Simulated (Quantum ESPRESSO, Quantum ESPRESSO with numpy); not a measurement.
# Carriers in SiO2, part 8 of 8

Wanted: the gap, valleys, effective masses and constant-relaxation-time transport of SiO2.

Quantum ESPRESSO 7.5; DFT PBEsol, scalar-relativistic, plane waves, GBRV ultrasoft pseudopotentials.

So far. Step 6 (Bands along a path): On this path the gap is indirect, 5.56 eV, with the valence top between Γ and A and the conduction bottom at Γ. The least direct gap is 5.75 eV. Step 9 (Effective masses): The refined gap is 5.556 eV, 10 meV under the value on the ground-state mesh, which misses an extremum.

## Step 10: Boltzmann transport at constant relaxation time

The bands are interpolated by star functions and summed on a fine mesh. With rigid bands and one relaxation time τ, the Seebeck coefficient is free of τ and the conductivities scale with it.

This step: DFT PBEsol, scalar-relativistic, plane waves, GBRV ultrasoft pseudopotentials (Quantum ESPRESSO with numpy post-processing).

This step gave:

```
hole density-of-states mass at 300 K     : 8.74 m_e, all valleys
electron density-of-states mass at 300 K : 0.548 m_e, all valleys; rough where light
gap used                                 : 5.556 eV
```

Rigid bands, constant relaxation time; rows that the mesh does not resolve are left out; y agrees with x. Transport, by row, the first 40 of 48 rows:

| T (K) | doping (cm^-3, + holes) | mu - E_VBM (eV) | S x (uV/K) | S z (uV/K) | sigma/tau x (1/(Ω m s)) | sigma/tau z (1/(Ω m s)) | kappa_e/tau x (W/(m K s)) | kappa_e/tau z (W/(m K s)) | S² sigma/tau x (W/(m K² s)) | S² sigma/tau z (W/(m K² s)) | R_H, B along z (cm³/C) | Lorenz number (1e-8 V²/K²) | conductivity mass (m_e) | minority/majority carriers | mean S with tau ~ 1/DOS (uV/K) |
| --- | --- | --- | --- | --- | --- | --- | --- | --- | --- | --- | --- | --- | --- | --- | --- |
| 300 | -1.00e21 | 6.188 | -17 | -14.5 | 4.34e19 | 4.34e19 | 3.17e14 | 3.18e14 | 1.25e10 | 9.09e9 | -0.00624 | 2.43 | 0.649 | 7.10e-105 | -6.5 |
| 300 | -3.00e20 | 5.852 | -35.4 | -34.8 | 1.45e19 | 1.63e19 | 1.04e14 | 1.15e14 | 1.83e10 | 1.98e10 | -0.0208 | 2.37 | 0.559 | 1.10e-98 | -21.6 |
| 300 | -1.00e20 | 5.696 | -71.4 | -75.3 | 5.04e18 | 5.46e18 | 3.39e13 | 3.65e13 | 2.56e10 | 3.09e10 | -0.0624 | 2.24 | 0.544 | 1.30e-95 | -50.3 |
| 300 | -3.00e19 | 5.61 | -139.2 | -146.4 | 1.55e18 | 1.57e18 | 9.40e12 | 9.74e12 | 3.00e10 | 3.37e10 | -0.208 | 2.04 | 0.543 | 1.20e-93 | -107.8 |
| 300 | -1.00e19 | 5.564 | -220.8 | -228.8 | 5.22e17 | 5.13e17 | 2.97e12 | 3.03e12 | 2.54e10 | 2.69e10 | -0.624 | 1.92 | 0.543 | 2.20e-92 | -183.1 |
| 300 | -3.00e18 | 5.527 | -319.7 | -328 | 1.57e17 | 1.52e17 | 8.67e11 | 8.81e11 | 1.60e10 | 1.64e10 | -2.08 | 1.87 | 0.544 | 3.10e-91 | -279.3 |
| 300 | -1.00e18 | 5.497 | -412.9 | -421.3 | 5.24e16 | 5.07e16 | 2.87e11 | 2.91e11 | 8.93e9 | 8.99e9 | -6.24 | 1.85 | 0.544 | 3.00e-90 | -371.6 |
| 300 | -1.00e17 | 5.436 | -610.6 | -619.1 | 5.24e15 | 5.06e15 | 2.86e10 | 2.90e10 | 1.95e9 | 1.94e9 | -62.4 | 1.85 | 0.544 | 3.10e-88 | -569 |
| 300 | 1.00e17 | 0.2269 | 978.6 | 998.7 | 5.85e14 | 1.25e15 | 2.59e9 | 5.84e9 | 5.61e8 | 1.25e9 | 79.1 | 1.52 | 3.49 | 3.10e-88 | 939.9 |
| 300 | 1.00e18 | 0.1674 | 780.2 | 800.3 | 5.85e15 | 1.25e16 | 2.59e10 | 5.84e10 | 3.56e9 | 8.01e9 | 7.91 | 1.52 | 3.49 | 3.10e-90 | 741.5 |
| 300 | 3.00e18 | 0.1389 | 685.6 | 705.6 | 1.76e16 | 3.75e16 | 7.76e10 | 1.75e11 | 8.25e9 | 1.87e10 | 2.64 | 1.52 | 3.49 | 3.40e-91 | 646.9 |
| 300 | 1.00e19 | 0.1078 | 581.9 | 601.9 | 5.85e16 | 1.25e17 | 2.59e11 | 5.84e11 | 1.98e10 | 4.53e10 | 0.792 | 1.52 | 3.49 | 3.10e-92 | 543.3 |
| 300 | 3.00e19 | 0.0792 | 487.4 | 507.5 | 1.75e17 | 3.75e17 | 7.75e11 | 1.75e12 | 4.16e10 | 9.65e10 | 0.264 | 1.52 | 3.5 | 3.40e-93 | 449.2 |
| 300 | 1.00e20 | 0.0474 | 384.4 | 404.3 | 5.81e17 | 1.25e18 | 2.58e12 | 5.82e12 | 8.58e10 | 2.04e11 | 0.0794 | 1.52 | 3.51 | 3.00e-94 | 347.2 |
| 300 | 3.00e20 | 0.0171 | 291.8 | 311.3 | 1.71e18 | 3.73e18 | 7.67e12 | 1.73e13 | 1.46e11 | 3.61e11 | 0.0266 | 1.52 | 3.54 | 3.10e-95 | 257.7 |
| 300 | 1.00e21 | -0.0201 | 194.5 | 212.6 | 5.40e18 | 1.22e19 | 2.48e13 | 5.63e13 | 2.04e11 | 5.53e11 | 0.00813 | 1.53 | 3.67 | 2.20e-96 | 171.2 |
| 600 | -1.00e21 | 6.184 | -34 | -30.3 | 4.33e19 | 4.34e19 | 6.22e14 | 6.35e14 | 5.01e10 | 3.97e10 | -0.00625 | 2.41 | 0.651 | 2.40e-52 | -13.8 |
| 600 | -3.00e20 | 5.845 | -69.3 | -67.4 | 1.44e19 | 1.60e19 | 1.95e14 | 2.09e14 | 6.93e10 | 7.27e10 | -0.0208 | 2.22 | 0.566 | 5.70e-49 | -43.3 |
| 600 | -1.00e20 | 5.681 | -128.4 | -131.8 | 4.98e18 | 5.44e18 | 6.13e13 | 6.54e13 | 8.21e10 | 9.44e10 | -0.0625 | 2.04 | 0.549 | 4.10e-47 | -96.6 |
| 600 | -3.00e19 | 5.577 | -215.6 | -222 | 1.52e18 | 1.61e18 | 1.74e13 | 1.83e13 | 7.06e10 | 7.91e10 | -0.208 | 1.9 | 0.546 | 1.00e-45 | -177.9 |
| 600 | -1.00e19 | 5.508 | -305 | -312.3 | 5.10e17 | 5.31e17 | 5.66e12 | 5.93e12 | 4.74e10 | 5.18e10 | -0.625 | 1.85 | 0.545 | 1.20e-44 | -264.8 |
| 600 | -3.00e18 | 5.441 | -406.9 | -414.5 | 1.53e17 | 1.59e17 | 1.68e12 | 1.76e12 | 2.54e10 | 2.73e10 | -2.08 | 1.84 | 0.545 | 1.40e-43 | -365.6 |
| 600 | -1.00e18 | 5.383 | -501 | -508.8 | 5.11e16 | 5.29e16 | 5.59e11 | 5.85e11 | 1.28e10 | 1.37e10 | -6.25 | 1.83 | 0.545 | 1.30e-42 | -459.4 |
| 600 | -1.00e17 | 5.263 | -699.2 | -707 | 5.11e15 | 5.28e15 | 5.58e10 | 5.84e10 | 2.50e9 | 2.64e9 | -62.5 | 1.83 | 0.545 | 1.30e-40 | -657.5 |
| 600 | 1.00e17 | 0.5157 | 1047 | 1051 | 4.58e14 | 1.09e15 | 3.33e9 | 6.65e9 | 5.02e8 | 1.20e9 | 94.4 | 1.11 | 4.22 | 1.30e-40 | 1049 |
| 600 | 1.00e18 | 0.3966 | 848.3 | 852.9 | 4.58e15 | 1.09e16 | 3.33e10 | 6.65e10 | 3.30e9 | 7.92e9 | 9.44 | 1.11 | 4.22 | 1.30e-42 | 850.5 |
| 600 | 3.00e18 | 0.3398 | 753.6 | 758.2 | 1.37e16 | 3.27e16 | 1.00e11 | 1.99e11 | 7.80e9 | 1.88e10 | 3.15 | 1.11 | 4.22 | 1.50e-43 | 755.8 |
| 600 | 1.00e19 | 0.2775 | 649.9 | 654.5 | 4.58e16 | 1.09e17 | 3.33e11 | 6.65e11 | 1.93e10 | 4.66e10 | 0.945 | 1.11 | 4.22 | 1.30e-44 | 652.1 |
| 600 | 3.00e19 | 0.2206 | 555.2 | 559.8 | 1.37e17 | 3.26e17 | 1.00e12 | 1.99e12 | 4.23e10 | 1.02e11 | 0.315 | 1.11 | 4.22 | 1.50e-45 | 557.6 |
| 600 | 1.00e20 | 0.1578 | 451.6 | 456 | 4.56e17 | 1.09e18 | 3.33e12 | 6.65e12 | 9.30e10 | 2.26e11 | 0.0947 | 1.11 | 4.23 | 1.30e-46 | 454.4 |
| 600 | 3.00e20 | 0.0995 | 357.2 | 361.2 | 1.36e18 | 3.25e18 | 1.00e13 | 1.99e13 | 1.73e11 | 4.24e11 | 0.0317 | 1.12 | 4.25 | 1.40e-47 | 361.2 |
| 600 | 1.00e21 | 0.0321 | 254.4 | 256.7 | 4.41e18 | 1.07e19 | 3.34e13 | 6.66e13 | 2.85e11 | 7.03e11 | 0.0097 | 1.14 | 4.34 | 1.10e-48 | 262.3 |
| 900 | -1.00e21 | 6.177 | -50.6 | -47.3 | 4.30e19 | 4.33e19 | 9.02e14 | 9.44e14 | 1.10e11 | 9.69e10 | -0.00625 | 2.36 | 0.654 | 9.70e-35 | -22.6 |
| 900 | -3.00e20 | 5.832 | -99.9 | -96.3 | 1.42e19 | 1.56e19 | 2.74e14 | 2.87e14 | 1.42e11 | 1.45e11 | -0.0208 | 2.11 | 0.575 | 2.70e-32 | -64.9 |
| 900 | -1.00e20 | 5.656 | -170.8 | -171.8 | 4.91e18 | 5.36e18 | 8.68e13 | 9.05e13 | 1.43e11 | 1.58e11 | -0.0625 | 1.93 | 0.557 | 8.00e-31 | -132.3 |
| 900 | -3.00e19 | 5.527 | -264.7 | -268.1 | 1.49e18 | 1.60e18 | 2.51e13 | 2.61e13 | 1.05e11 | 1.15e11 | -0.208 | 1.85 | 0.553 | 1.40e-29 | -223.1 |
| 900 | -1.00e19 | 5.432 | -356.3 | -360.5 | 5.00e17 | 5.34e17 | 8.26e12 | 8.56e12 | 6.34e10 | 6.94e10 | -0.625 | 1.82 | 0.552 | 1.40e-28 | -313.5 |
| 900 | -3.00e18 | 5.335 | -459 | -463.5 | 1.50e17 | 1.60e17 | 2.47e12 | 2.55e12 | 3.16e10 | 3.44e10 | -2.08 | 1.81 | 0.551 | 1.70e-27 | -415.7 |
| 900 | -1.00e18 | 5.249 | -553.4 | -557.9 | 5.00e16 | 5.33e16 | 8.21e11 | 8.50e11 | 1.53e10 | 1.66e10 | -6.25 | 1.8 | 0.551 | 1.50e-26 | -509.9 |
| 900 | -1.00e17 | 5.07 | -751.7 | -756.3 | 5.01e15 | 5.33e15 | 8.20e10 | 8.49e10 | 2.83e9 | 3.05e9 | -62.5 | 1.8 | 0.551 | 1.50e-24 | -708.1 |

Mean of the diagonal. Seebeck coefficient against p-type doping:

| p-type doping (cm^-3) | 300 K (μV/K) | 600 K (μV/K) | 900 K (μV/K) |
| --- | --- | --- | --- |
| 1.0e17 | 985 | 1048 | 1076 |
| 1.0e18 | 787 | 850 | 877 |
| 3.0e18 | 692 | 755 | 783 |
| 1.0e19 | 589 | 651 | 679 |
| 3.0e19 | 494 | 557 | 584 |
| 1.0e20 | 391 | 453 | 480 |
| 3.0e20 | 298 | 358 | 386 |
| 1.0e21 | 200 | 255 | 282 |

The density of states has structure finer than the step of the table below, so its rows give means over 0.2 eV, whole bins alone (the curve runs from -1.5 to 7.02 eV). Peaks (eV: height): -1.30: 8.09, -0.94: 10.5, -0.78: 9.15, -0.38: 9.56, -0.10: 12.9.

Table of density of states by energy, zero at the valence-band maximum; means over each step:

| energy (eV) | density of states (states/eV/cell) |
| --- | --- |
| -1.4 | 6.37 |
| -1.2 | 5.52 |
| -1.0 | 7.25 |
| -0.8 | 7.19 |
| -0.6 | 6.60 |
| -0.4 | 7.84 |
| -0.2 | 6.46 |
| 0.0 | 3.37 |
| 0.2 | 0 |
| 0.4 | 0 |
| 0.6 | 0 |
| 0.8 | 0 |
| 1.0 | 0 |
| 1.2 | 0 |
| 1.4 | 0 |
| 1.6 | 0 |
| 1.8 | 0 |
| 2.0 | 0 |
| 2.2 | 0 |
| 2.4 | 0 |
| 2.6 | 0 |
| 2.8 | 0 |
| 3.0 | 0 |
| 3.2 | 0 |
| 3.4 | 0 |
| 3.6 | 0 |
| 3.8 | 0 |
| 4.0 | 0 |
| 4.2 | 0 |
| 4.4 | 0 |
| 4.6 | 0 |
| 4.8 | 0 |
| 5.0 | 0 |
| 5.2 | 0 |
| 5.4 | 0 |
| 5.6 | 0.0629 |
| 5.8 | 0.170 |
| 6.0 | 0.248 |
| 6.2 | 0.337 |
| 6.4 | 0.424 |
| 6.6 | 0.502 |
| 6.8 | 0.580 |

Settings: bands on 12×12×8 points, 654 star functions (5 a point), sums on 72×72×55; no shift of the gap.

The thermal density-of-states mass of electrons, 0.55 mₑ, agrees with 0.52 mₑ from the curvature and the valley count.

## Step 11: Summary of results

* gap: 5.556 eV, indirect
* valence-band maximum: Γ–A at 0.85
* conduction-band minimum: Γ
* electron masses (mₑ): 0.511, 0.528, 0.528
* hole masses (mₑ): 2.23, 3.07, 3.08
* hole valleys: 2
* Seebeck coefficient at 300 K, n-type 1e19 cm⁻³ (x, y, z): -221, -221, -229 µV/K
* Seebeck coefficient at 300 K, p-type 1e19 cm⁻³ (x, y, z): 582, 582, 602 µV/K

What this shows: SiO2 has an indirect gap of 5.56 eV at this level, from Γ–A at 0.85 to Γ, with conductivity masses of 0.52 mₑ (from the curvature) for electrons and 2.7 mₑ for holes. The conduction valley is nearly isotropic. At 1e20 cm⁻³ and 300 K the power factor over τ is larger for holes, by a factor of 4.6; equal relaxation times are assumed, which favours heavy bands. Between 1e17 and 1e18 cm⁻³ the Seebeck coefficient of holes falls by 198 µV/K, the (k/e) ln 10 = 198 µV/K a decade of a non-degenerate gas. At 300 K and 1e18 cm⁻³ the holes give a Lorenz number of 1.52e-8 V²/K², against 1.86e-8 for one parabolic band: bands that are flat along one direction or narrow against kT pull it down (1.49e-8 in two dimensions). Semilocal functionals usually give gaps that are too small, and light masses that are too light along with them.

Wall times in the study that this comes from, which may hold more runs than are used here (Quantum ESPRESSO's pw.x, PBEsol, SiO2, 9 atoms, cutoff 45 Ry), all on 4 MPI ranks of Arm Neoverse V1, shared host:

| run | k-mesh | dense mesh | runs | wall time |
| --- | --- | --- | --- | --- |
| SCF | 6×6×4 | – | 2 | 23 to 31 s each |
| cell relaxation | 6×6×4 | – | 1 | 2.9 min |
| states at fixed density | 12×12×8 | 12×12×8 | 1 | 79 s |
| bands at fixed density | – | – | 4 | 14 s to 1.8 min each |

Each time is that of one step. Some steps read the files of earlier runs, which need not all be listed here.

[Launcher and loader lines and one remark on files are left out of these logs.]

[Logs are printed without paths, hosts, clocks, repeated set-up lines and the standing remarks that a program may print on its own settings, such as how far it seeks lower states.]

[Hosts, paths, dates, database ids (printed as entryN), source tags and the programs' standing remarks are cut or masked in the printed files.]
